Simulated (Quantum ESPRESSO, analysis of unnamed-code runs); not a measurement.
## A hop of H in Ge3N4 (P6_3/m), charge +1 (Quantum ESPRESSO)

How high is the barrier when H changes place in Ge3N4 (P6_3/m)? The case: H transfer from N to N, charge +1, in a cell of 56 host atoms with 1 H put in.

Calculated with Quantum ESPRESSO 7.5; Quantum ESPRESSO plane-wave DFT, PBEsol, GBRV 1.5 PBEsol potentials; nudged elastic band between two relaxed defect structures at fixed charge in a uniform background.

Most raw output is cut from this account.

### Step 1. The starting structure

The cell holds 57 atoms: 24 Ge, 32 N and 1 H. Its edges and angles: a = 8.056 Å, b = 8.056 Å, c = 12.338 Å, α = 90.0°, β = 90.0°, γ = 120.0°. It derives from Ge3N4 (space group P6_3/m). Nearest the centre at fractional (0.332, 0.847, 0.562): H57 at 0.43 Å, Ge34 at 1.11 Å, N41 at 1.47 Å, N36 at 1.48 Å, Ge30 at 2.18 Å, N40 at 2.65 Å, N26 at 2.65 Å, Ge19 at 2.79 Å. The cell carries charge +1.

The cell's shortest repeat is 8.1 Å.

### Step 2. Relaxation of the start point, charge +1

A barrier is counted from a minimum, so both ends are relaxed first. Small random displacements break the symmetry of the ideal sites, so that the defect can distort if it gains by it. The charge of +1 is set by the electron count, and a uniform background keeps the cell neutral.

pw.in

```
&CONTROL
  calculation = 'relax'
  prefix = 'pwscf'
  outdir = './tmp'
  pseudo_dir = './pseudo'
  tprnfor = .true.
  disk_io = 'low'
  nstep = 70
  forc_conv_thr = 0.00078
  etot_conv_thr = 0.0001
/
&SYSTEM
  ibrav = 0
  nat = 57
  ntyp = 3
  ecutwfc = 40
  ecutrho = 324
  nbnd = 252
  occupations = 'fixed'
  tot_charge = 1
  nosym = .true.
/
&ELECTRONS
  conv_thr = 6d-08
  electron_maxstep = 100
  mixing_beta = 0.5
/
&IONS
  ion_dynamics = 'bfgs'
/
ATOMIC_SPECIES
Ge    72.6300 ge_pbesol_v1.4.uspp.F.UPF
N     14.0070 n_pbesol_v1.2.uspp.F.UPF
H      1.0080 h_pbesol_v1.4.uspp.F.UPF
CELL_PARAMETERS angstrom
   8.0564825083    0.0000000000    0.0000000000
  -4.0282412042    6.9771185142    0.0000000000
   0.0000000000    0.0000000000   12.3376563765
ATOMIC_POSITIONS crystal
Ge     0.8270324475    0.2370771500    0.1883960188
Ge     0.5912403250    0.8322808503    0.0635306529
Ge     0.2359721129    0.4095141888    0.0619579093
Ge     0.7599346515    0.5891831366    0.1875051623
Ge     0.4041900301    0.1666612900    0.1892151134
Ge     0.1727530149    0.7650139546    0.0640316073
N      0.6656908488    0.3338096541    0.1852171068
N      0.3297400287    0.6628398026    0.0623395543
[... 45 atom lines left out ...]
N      0.0217309946    0.6930976738    0.9367279864
N      0.3280263972    0.0226342260    0.8109480211
N      0.3083334450    0.3314705400    0.9386300827
H      0.3281202765    0.7922243805    0.5630830142
K_POINTS gamma
```

Launch:

```
OMP_NUM_THREADS=1 mpirun -n 4 pw.x -in pw.in > pw.out
```

The job ended after 18 min (4 MPI ranks of Arm Neoverse V2, shared host; peak memory 1.4 GiB; 72 min of CPU time).

The steps of the relaxation (22 of 55):

| step | energy less that of the first step (eV) |
| --- | --- |
| 0 | 0.0000 |
| 3 | -5.2395 |
| 5 | -5.4446 |
| 8 | -5.6230 |
| 10 | -5.8196 |
| 13 | -6.3485 |
| 15 | -6.5195 |
| 18 | -6.6420 |
| 21 | -6.7207 |
| 23 | -6.7897 |
| 26 | -6.8532 |
| 28 | -6.9821 |
| 31 | -7.2112 |
| 33 | -7.5667 |
| 36 | -8.0383 |
| 39 | -8.1548 |
| 41 | -8.1853 |
| 44 | -8.2172 |
| 46 | -8.2271 |
| 49 | -8.2321 |
| 51 | -8.2342 |
| 54 | -8.2363 |

The atoms that moved most (Å):

| atom | dx | dy | dz | length |
| --- | --- | --- | --- | --- |
| H57 | 0.538 | -0.859 | 1.285 | 1.637 |
| N36 | -0.022 | 0.038 | 0.205 | 0.209 |
| N50 | 0.012 | 0.022 | -0.159 | 0.161 |
| Ge34 | -0.104 | 0.077 | -0.023 | 0.131 |
| Ge30 | 0.082 | 0.066 | -0.041 | 0.113 |
| N27 | -0.082 | 0.028 | -0.043 | 0.096 |
| N13 | -0.061 | 0.046 | -0.055 | 0.094 |
| Ge5 | -0.032 | 0.071 | -0.051 | 0.093 |

Neighbours of H57 at the end:

| atom | distance (Å) |
| --- | --- |
| N36 | 1.105 |
| N50 | 1.614 |
| Ge30 | 2.337 |
| Ge34 | 2.338 |
| Ge31 | 2.339 |
| Ge45 | 2.576 |
| Ge44 | 2.576 |
| Ge48 | 2.578 |
| N42 | 2.610 |
| N37 | 2.611 |
| N40 | 2.612 |

Numbers from this step:

| Quantity | Value |
| --- | --- |
| highest filled level | 8.717 eV |
| lowest empty level | 10.83 eV |
| r.m.s. move of the farther half of the atoms | 0.04347 Å |
| largest move from the ideal geometry of this structure, a common shift of the far atoms taken out | 1.670 Å |

The relaxation gained 8.236 eV and ended with a largest force component of 0.017 eV/Å.

### Step 3. Relaxation of the end point, charge +1

The end point is relaxed in the same cell and settings, so that the two energies compare. Atoms more than 3.2 Å from the middle of the hop start where the first relaxation left them, the nearer ones on or close to their ideal places, with small random displacements.

pw.in

```
&CONTROL
  calculation = 'relax'
  prefix = 'pwscf'
  outdir = './tmp'
  pseudo_dir = './pseudo'
  tprnfor = .true.
  disk_io = 'low'
  nstep = 70
  forc_conv_thr = 0.00078
  etot_conv_thr = 0.0001
/
&SYSTEM
  ibrav = 0
  nat = 57
  ntyp = 3
  ecutwfc = 40
  ecutrho = 324
  nbnd = 252
  occupations = 'fixed'
  tot_charge = 1
  nosym = .true.
/
&ELECTRONS
  conv_thr = 6d-08
  electron_maxstep = 100
  mixing_beta = 0.5
/
&IONS
  ion_dynamics = 'bfgs'
/
ATOMIC_SPECIES
Ge    72.6300 ge_pbesol_v1.4.uspp.F.UPF
N     14.0070 n_pbesol_v1.2.uspp.F.UPF
H      1.0080 h_pbesol_v1.4.uspp.F.UPF
CELL_PARAMETERS angstrom
   8.0564825083    0.0000000000    0.0000000000
  -4.0282412042    6.9771185142    0.0000000000
   0.0000000000    0.0000000000   12.3376563765
ATOMIC_POSITIONS crystal
Ge     0.8246792760    0.2313340655    0.1876836145
Ge     0.5934368848    0.8253224380    0.0632011083
[... 16 atom lines left out ...]
Ge     0.4077755615    0.1693837545    0.4372903092
[... 3 atom lines left out ...]
N      0.6688385992    0.9740336839    0.4368089482
[... 2 atom lines left out ...]
N      0.0264833516    0.6946467467    0.4373041962
[... 3 atom lines left out ...]
Ge     0.5923528927    0.8299935154    0.5619341351
[... 2 atom lines left out ...]
Ge     0.4077381362    0.1707956156    0.6874206596
Ge     0.1684602733    0.7632069961    0.5626161808
[... 1 atom line left out ...]
N      0.3323784594    0.6670968360    0.5623812069
N      0.6706822653    0.9750763828    0.6870436146
[... 2 atom lines left out ...]
N      0.0244347805    0.6947741087    0.6877371036
N      0.3304569207    0.0267665576    0.5630131021
[... 8 atom lines left out ...]
N      0.3351603942    0.6678625949    0.8003587624
[... 6 atom lines left out ...]
H      0.3304531579    0.9001932552    0.5622048566
K_POINTS gamma
```

Wall time 9.2 min (4 MPI ranks); peak memory 1.3 GiB.

Step by step (22 of 29):

| step | energy less that of the first step (eV) |
| --- | --- |
| 0 | 0.0000 |
| 1 | -3.7503 |
| 3 | -4.6832 |
| 4 | -4.9138 |
| 5 | -5.1295 |
| 7 | -5.3823 |
| 8 | -5.4382 |
| 9 | -5.4731 |
| 11 | -5.5319 |
| 12 | -5.5477 |
| 13 | -5.5617 |
| 15 | -5.5796 |
| 16 | -5.5832 |
| 17 | -5.5853 |
| 19 | -5.5882 |
| 20 | -5.5894 |
| 21 | -5.5902 |
| 23 | -5.5911 |
| 24 | -5.5914 |
| 25 | -5.5916 |
| 27 | -5.5919 |
| 28 | -5.5920 |

The atoms that moved most (Å):

| atom | dx | dy | dz | length |
| --- | --- | --- | --- | --- |
| H57 | 0.708 | 0.888 | 0.001 | 1.136 |
| N41 | 0.176 | 0.007 | -0.008 | 0.176 |
| N28 | -0.073 | -0.124 | 0.016 | 0.145 |
| N50 | -0.026 | -0.031 | 0.115 | 0.122 |
| Ge19 | -0.049 | 0.065 | -0.084 | 0.117 |
| Ge30 | 0.086 | -0.073 | 0.006 | 0.113 |
| Ge33 | -0.043 | 0.055 | 0.084 | 0.109 |
| N42 | -0.068 | -0.076 | -0.006 | 0.102 |

Neighbours of H57 at the end:

| atom | distance (Å) |
| --- | --- |
| N41 | 1.042 |
| Ge30 | 2.289 |
| Ge19 | 2.290 |
| Ge33 | 2.291 |
| N23 | 2.322 |
| N37 | 2.325 |
| Ge34 | 2.398 |
| N36 | 2.556 |

This step gave:

```yaml
highest_filled_level: 8.779 eV
lowest_empty_level: 10.80 eV
r_m_s_move_of_the_farther_half_of_the_atoms: 0.03209 Å
largest_move_from_the_ideal_geometry_of_this_structure_a_common_shift_of_the_far_atoms_taken_out: 1.160 Å
```

The relaxation gained 5.592 eV and ended with a largest force component of 0.019 eV/Å. The end lies 0.542 eV above the start.

### Step 4. Nudged elastic band, charge +1

3 movable images are laid between the ends by interpolation. Each image feels the true force across the path and a spring force along it. The highest image is set to climb to the top of the path.

This step: Quantum ESPRESSO plane-wave DFT, PBEsol, GBRV 1.5 PBEsol potentials; nudged elastic band between two relaxed defect structures at fixed charge in a uniform background.

neb.in

```
BEGIN
BEGIN_PATH_INPUT
&PATH
  restart_mode = 'from_scratch'
  string_method = 'neb'
  nstep_path = 45
  ds = 1.5
  opt_scheme = 'broyden'
  num_of_images = 5
  k_max = 0.3
  k_min = 0.2
  CI_scheme = 'auto'
  path_thr = 0.05
/
END_PATH_INPUT
BEGIN_ENGINE_INPUT
&CONTROL
  prefix = 'pwscf'
  outdir = './tmp'
  pseudo_dir = './pseudo'
  disk_io = 'low'
/
&SYSTEM
  ibrav = 0
  nat = 57
  ntyp = 3
  ecutwfc = 40
  ecutrho = 324
  nbnd = 252
  occupations = 'fixed'
  tot_charge = 1
  nosym = .true.
/
&ELECTRONS
  conv_thr = 6d-08
  electron_maxstep = 100
  mixing_beta = 0.5
/
ATOMIC_SPECIES
Ge    72.6300 ge_pbesol_v1.4.uspp.F.UPF
N     14.0070 n_pbesol_v1.2.uspp.F.UPF
H      1.0080 h_pbesol_v1.4.uspp.F.UPF
CELL_PARAMETERS angstrom
   8.0564825083    0.0000000000    0.0000000000
  -4.0282412042    6.9771185142    0.0000000000
   0.0000000000    0.0000000000   12.3376563765
BEGIN_POSITIONS
FIRST_IMAGE
ATOMIC_POSITIONS crystal
Ge     0.8250273955    0.2331464069    0.1851087551
Ge     0.5936867333    0.8280710797    0.0606850486
Ge     0.2314159277    0.4080986495    0.0606269164
Ge     0.7684277444    0.5964488482    0.1851799703
Ge     0.4053080123    0.1768395251    0.1851119424
Ge     0.1739052414    0.7707983625    0.0607393265
N      0.6663324292    0.3354873132    0.1859320514
N      0.3328573606    0.6689114483    0.0576714057
N      0.6634217732    0.9713856102    0.1855129822
N      0.7024778061    0.6747203195    0.0606263438
N      0.9691205125    0.2978860723    0.0605499824
N      0.0303078818    0.6971523199    0.1854215124
N      0.3268649034    0.0329266536    0.0604743066
N      0.3049785544    0.3382756812    0.1854291734
Ge     0.8258066723    0.2349804654    0.4342746408
Ge     0.5939870828    0.8277482630    0.3097803603
Ge     0.2312590755    0.4082281348    0.3096587441
Ge     0.7670706681    0.5953178599    0.4344648787
Ge     0.4065484696    0.1763129278    0.4343390701
Ge     0.1740767357    0.7708160681    0.3096568765
N      0.6664354206    0.3354543111    0.4356108730
N      0.3331142176    0.6689962203    0.3170993157
N      0.6637926852    0.9723639254    0.4349845039
N      0.7049036981    0.6765537124    0.3103035434
N      0.9691827358    0.2979461113    0.3100850418
N      0.0296123922    0.6956752595    0.4349476175
N      0.3257434698    0.0329100696    0.3101772045
N      0.3066259638    0.3389216735    0.4348695066
Ge     0.8271549175    0.2358940206    0.6860124723
Ge     0.6066974125    0.8358420286    0.5595540510
Ge     0.2267576983    0.3953603804    0.5595081427
Ge     0.7660702309    0.5955282825    0.6861079862
Ge     0.4063076132    0.1750543481    0.6859414823
Ge     0.1659416302    0.7752502139    0.5595755512
N      0.6665023440    0.3353963791    0.6846279345
N      0.3330911519    0.6689847286    0.5776534157
N      0.6718649462    0.9734900568    0.6856186715
N      0.7030680013    0.6741240393    0.5598266969
N      0.9686305037    0.2986405927    0.5596594772
N      0.0284606529    0.7026274628    0.6857362750
N      0.3272388988    0.0334747196    0.5596854453
N      0.2998368065    0.3309474842    0.6856376211
Ge     0.8256207174    0.2342756928    0.9360689160
Ge     0.5981848766    0.8308702733    0.8114847490
Ge     0.2303983390    0.4042948058    0.8114925952
Ge     0.7674434232    0.5958850463    0.9362069952
Ge     0.4060431703    0.1763563201    0.9359197493
Ge     0.1710861034    0.7717484806    0.8116354542
N      0.6664612580    0.3355387883    0.9354929028
N      0.3332566798    0.6690725342    0.7980596103
N      0.6654917222    0.9720944059    0.9356168538
N      0.6998457672    0.6721192469    0.8110804963
N      0.9699080589    0.3025506655    0.8110491861
N      0.0297206877    0.6983739871    0.9357778373
N      0.3302707685    0.0321609566    0.8109072568
N      0.3038954046    0.3364292387    0.9355836889
H      0.3333358178    0.6690634557    0.6672335079
INTERMEDIATE_IMAGE
ATOMIC_POSITIONS crystal
Ge     0.8253079504    0.2335074904    0.1850905130
Ge     0.5938392611    0.8283675374    0.0606656760
[... 55 atom lines left out ...]
INTERMEDIATE_IMAGE
ATOMIC_POSITIONS crystal
Ge     0.8255905768    0.2338627866    0.1850718641
Ge     0.5939671613    0.8286399462    0.0606212192
[... 55 atom lines left out ...]
INTERMEDIATE_IMAGE
ATOMIC_POSITIONS crystal
Ge     0.8259039051    0.2342567748    0.1850511608
Ge     0.5941150266    0.8289482892    0.0605705339
[... 55 atom lines left out ...]
LAST_IMAGE
ATOMIC_POSITIONS crystal
Ge     0.8262033470    0.2346342931    0.1850326193
Ge     0.5942594526    0.8292525982    0.0605206533
[... 16 atom lines left out ...]
Ge     0.4100711137    0.1831378722    0.4286407756
[... 3 atom lines left out ...]
N      0.6681436613    0.9726248337    0.4373414795
[... 2 atom lines left out ...]
N      0.0332911273    0.7121843769    0.4359514591
[... 3 atom lines left out ...]
Ge     0.6015685902    0.8239119301    0.5605347028
[... 2 atom lines left out ...]
Ge     0.4101282170    0.1830821327    0.6923639460
Ge     0.1700137969    0.7565580512    0.5605232334
[... 1 atom line left out ...]
N      0.3383564054    0.6678099837    0.5605391969
N      0.6683077585    0.9726177581    0.6837263740
[... 2 atom lines left out ...]
N      0.0333123283    0.7122897327    0.6850972322
N      0.3565597374    0.0321435103    0.5604931534
[... 8 atom lines left out ...]
N      0.3335169165    0.6678979650    0.8077824209
[... 6 atom lines left out ...]
H      0.4858300176    1.0319506325    0.5603995679
END_POSITIONS
K_POINTS gamma
END_ENGINE_INPUT
END
```

Launch:

```
OMP_NUM_THREADS=1 mpirun -n 4 neb.x -ni 2 -inp neb.in > neb.out
```

It took 55 min on 4 MPI ranks; peak memory 2.4 GiB.

Images along the path:

| image | path (Å) | energy (eV) | H57: x, y, z (Å) |
| --- | --- | --- | --- |
| 0 | 0.000 | 0.0000 | -0.010, 4.668, 8.232 |
| 1 | 1.042 | 1.1416 | -0.112, 5.440, 7.812 |
| 2 | 1.891 | 2.6160 | -0.293, 6.070, 7.346 |
| 3 | 2.539 | 1.1217 | -0.371, 6.642, 7.223 |
| 4 | 3.315 | 0.5419 | -0.243, 7.200, 6.914 |

Numbers from this step:

| Item | Value |
| --- | --- |
| barrier forward | 2.616 eV |
| barrier backward | 2.074 eV |
| end less start | 0.5419 eV |
| hop length | 2.864 Å |

The band met its tolerance of 0.05 eV/Å after 31 iterations, with image 2 on top (the start counts as 0). H57, which moves farthest between the ends, has 1 N at 1.11 Å nearest at the start and 1 N at 1.30 Å at the top.

### Step 5. Results

```json
{
 "barrier forward": "2.62 eV",
 "barrier backward": "2.07 eV",
 "end less start": "0.54 eV",
 "hop length": "2.86 Å",
 "band iterations, as the log counts them": "31"
}
```

What this shows: The top of the band lies 2.62 eV above the start and 2.07 eV above the end. The ends differ by 0.54 eV, so they aren't like places or like states; the smaller barrier is only the way out of the higher one. For hydrogen, zero-point energy and tunnelling change the rate much, so no rate follows from this barrier alone. The order of the top as a saddle was not checked for all atoms, so a bent path could be lower. No image-charge correction is applied; it largely cancels along a path if the charge stays localised alike. What this leaves open: sampling at the zone centre alone can move energies of charged and open-shell states by tenths of an eV or more in cells of this size; periodic copies of the defect are only 8.1 Å apart.

[Logs are printed without paths, hosts, clocks, repeated set-up lines and the standing remarks that a program may print on its own settings, such as how far it seeks lower states.]

[Hosts, paths, dates, database ids (printed as entryN), source tags and the programs' standing remarks are cut or masked in the printed files.]
